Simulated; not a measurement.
# Magnetic state of EuFe2As2 from several starts, part 2 of 2

Does EuFe2As2 prefer parallel or opposed moments?

Plane-wave spin-polarised DFT; first run at LDA with U = 6 eV on Eu f; each input names its own settings.

So far, largest site moment (μB): step 2 (order 1, typed as ferro +++) 6.93; step 3 (ferrimagnetic, start moments [7.0, 2.8, -2.8, 0.0, 0.0] μB …) 6.93.

### Step 4. Order 3, typed as antiferro q=(1/2,1/2,1/2) +−+−−+ (continued)

Level of this step: LDA with U = 6 eV on Eu f; plane-wave spin-polarised DFT, collinear, default PAW files, self-consistent single point.

Site moment by atom:

```
atom  site moment (μB)
 Eu1              6.93
 Eu2             -6.93
 Fe3              1.08
 Fe4             -1.08
 Fe5             -1.08
 Fe6              1.08
 As7              0.01
 As8             -0.01
 As9              0.01
As10             -0.01
```

The run ends antiferromagnetic, with moments up to 6.93 μB, 1.16 meV an atom below the first run in free energy.

### Step 5. Start 4: antiferro q=(0,1/2,0) +−−++−

The density is converged from the given moments; the state reached depends on that start.

The cell is doubled to 10 atoms to hold this order.

This run holds the same structure in another cell (a 13.324 → 6.662 Å, b 12.125 → 13.324 Å, c 3.906 → 6.662 Å, α 90.0 → 145.9°, β 73.0 → 145.9°, γ 24.5 → 49.0°).

Input file input.yaml:

```yaml
crystal:
  lattice:
    - [-1.9531, 1.9531, 6.06235]
    - [3.9062, -3.9062, 12.1247]
    - [1.9531, 1.9531, -6.06235]
  atoms:
    - { symbol: Eu, position: [0.0, 0.0, 0.0], spin: 7.0 }
    - { symbol: Eu, position: [0.0, 0.5, 0.0], spin: -7.0 }
    - { symbol: Fe, position: [0.25, 0.375, 0.5], spin: -2.8 }
    - { symbol: Fe, position: [0.25, 0.875, 0.5], spin: 2.8 }
    - { symbol: Fe, position: [0.75, 0.125, 0.5], spin: 2.8 }
    - { symbol: Fe, position: [0.75, 0.625, 0.5], spin: -2.8 }
    - { symbol: As, position: [0.3625, 0.18125, 0.0] }
    - { symbol: As, position: [0.3625, 0.68125, 0.0] }
    - { symbol: As, position: [0.6375, 0.31875, 0.0] }
    - { symbol: As, position: [0.6375, 0.81875, 0.0] }
magnetization:
  spin_polarized: true
kpoints:
  mp_grid: { grid: [14, 7, 14] }
hamiltonian:
  xc: lda
  hubbard:
    sites: [{ species: Eu, l: f, u_eff: 6.0 }]
    projectors: ortho-atomic
scf:
  occupations: { method: fermi_dirac, width: 0.1 }
  lower_state_search: "off"
checkpoint:
  write: ground.run
  compress: false
  write_wavefunctions: false
  write_every: 100000
```

On the command line:

```sh
> dft run input.yaml --threads 4 --pin off --max-ram 8192MiB --backend cpu --events-out ev --progress --plain --runs-dir out
```

Numbers of over 12 decimals in the logs are rounded to 6 here.

The log of the run:

```text
[...]
Crystal: 10 atoms, lattice volume = 185.004 Å³
Basis set: ecut = 420 eV, 3645 PW (Γ), FFT grids on a1+a3, a2+2a3, a3
Bands: 110, of which v1, the nominal top of the filled ones, is band 79 counted from 1 (78 counted from 0)
Symmetry: 4 space group operations
[...]
k-points: 372 of 1372
[...]
Starting moments: Σ|m| = 25.2 μB on 6 of 10 sites
[...]
Free energy (F): -53910.994113 eV
[...]
Internal energy: -53910.649070 eV  (E = F + TS)
E sigma→0 (E₀):  -53910.821591 eV
Entropy (-TS):   -0.345043 eV (-34.504 meV/atom)
Fermi energy:    13.468776 eV
[...]
Occupation matrices written to <dir>
[key lines of the parts left out:]
SCF converged after 22 iterations
Magnetization: 0.0000 μB (79.0000 up, 79.0000 down)
```

It took 5.4 min on 4 threads of Arm Neoverse V2, shared host; peak memory 7.7 GiB.

The run ends antiferromagnetic, with moments up to 6.91 μB, 1.63 meV an atom below the first run in free energy.

### Step 6. Order 5, typed as antiferro q=(0,1/2,0) +−+−−+

The density is converged from the given moments; the state reached depends on that start.

The cell is doubled to 10 atoms to hold this order.

input.yaml, the sections that differ from step 5:

```yaml
crystal:
  lattice:
    - [-1.9531, 1.9531, 6.06235]
    - [3.9062, -3.9062, 12.1247]
    - [1.9531, 1.9531, -6.06235]
  atoms:
    - { symbol: Eu, position: [0.0, 0.0, 0.0], spin: 7.0 }
    - { symbol: Eu, position: [0.0, 0.5, 0.0], spin: -7.0 }
    - { symbol: Fe, position: [0.25, 0.375, 0.5], spin: 2.8 }
    - { symbol: Fe, position: [0.25, 0.875, 0.5], spin: -2.8 }
    - { symbol: Fe, position: [0.75, 0.125, 0.5], spin: -2.8 }
    - { symbol: Fe, position: [0.75, 0.625, 0.5], spin: 2.8 }
    - { symbol: As, position: [0.3625, 0.18125, 0.0] }
    - { symbol: As, position: [0.3625, 0.68125, 0.0] }
    - { symbol: As, position: [0.6375, 0.31875, 0.0] }
    - { symbol: As, position: [0.6375, 0.81875, 0.0] }
# magnetization, kpoints, hamiltonian, scf, checkpoint: as in step 5
```

The log of the run:

```text
[...]
Crystal: 10 atoms, lattice volume = 185.004 Å³
Basis set: ecut = 420 eV, 3645 PW (Γ), FFT grids on a1+a3, a2+2a3, a3
Bands: 110, of which v1, the nominal top of the filled ones, is band 79 counted from 1 (78 counted from 0)
Symmetry: 4 space group operations
[...]
k-points: 372 of 1372
[...]
Starting moments: Σ|m| = 25.2 μB on 6 of 10 sites
[...]
Free energy (F): -53911.035986 eV
[...]
Internal energy: -53910.693294 eV  (E = F + TS)
E sigma→0 (E₀):  -53910.864640 eV
Entropy (-TS):   -0.342692 eV (-34.269 meV/atom)
Fermi energy:    13.471729 eV
[...]
Occupation matrices written to <dir>
[key lines of the parts left out:]
SCF converged after 21 iterations
Magnetization: 0.0000 μB (79.0000 up, 79.0000 down)
```

It took 5.2 min on 4 threads; peak memory 7.7 GiB.

The run ends antiferromagnetic, with moments up to 6.92 μB, 5.81 meV an atom below the first run in free energy.

### Step 7. Energies of the orders

Lowest of the starts tried; no proof of the ground state. Ranking, by row:

| typed order | final state | order kept | energy over the lowest (meV an atom) | energy (meV a magnetic atom) | largest moment (μB) | net moment (μB a cell) | atoms |
| --- | --- | --- | --- | --- | --- | --- | --- |
| antiferro q=(0,1/2,0) +-+--+ | antiferromagnetic | yes | 0 | 0 | 6.923 | 0 | 10 |
| ferri ++- | ferrimagnetic | yes | 2.622 | 4.371 | 6.928 | 7.11 | 5 |
| antiferro q=(0,1/2,0) +--++- | antiferromagnetic | yes | 4.187 | 6.979 | 6.908 | 0 | 10 |
| antiferro q=(1/2,1/2,1/2) +-+--+ | antiferromagnetic | yes | 4.656 | 7.759 | 6.925 | 0 | 10 |
| ferro +++ | ferromagnetic | yes | 5.815 | 9.691 | 6.927 | 8.031 | 5 |

### Step 8. What came out

```json
{"lowest state found": "antiferromagnetic (typed antiferro q=(0,1/2,0) +−+−−+)", "largest site moment in that state": "6.92 μB", "net moment a cell in that state": "0 μB", "next state": "ferrimagnetic, 4.37 meV a magnetic atom higher"}
```

**Reading.** Of the runs that finished, the antiferromagnetic state from the start «antiferro q=(0,1/2,0) +−+−−+» lies lowest, with moments up to 6.92 μB, 4.4 meV a magnetic atom below the next, a ferrimagnetic state. The moment on Fe2 and its copies runs from 0.49 to 1.21 μB over the orders, so it hangs on the order, and a model of rigid spins is rough.

Caveats: Only free energies at a smearing of 0.1 eV are compared; with states at the Fermi level the differences shift at zero width. Only 5 distinct collinear end states were compared; further patterns, canted and longer-period orders are not in the ranking. The cell is a database entry; whether it is the phase that this substance takes at low temperature was not checked, so the results belong to this structure alone. The program's own search for lower states was off in the run that this rests on. The 4f shell is half filled, so it carries no orbital moment to first order.

[Logs and program files are shortened in this print: banners, set-up blocks, solver, clock and traceback lines can be left out without a mark of their own.]

[Logs are printed without paths, hosts, clocks, repeated set-up lines and the standing remarks that a program may print on its own settings, such as how far it seeks lower states.]

[Hosts, paths, dates, database ids (printed as entryN), source tags and the programs' standing remarks are cut or masked in the printed files.]

[Where a cell is said to come from a database of computed structures, the database is the Materials Project.]
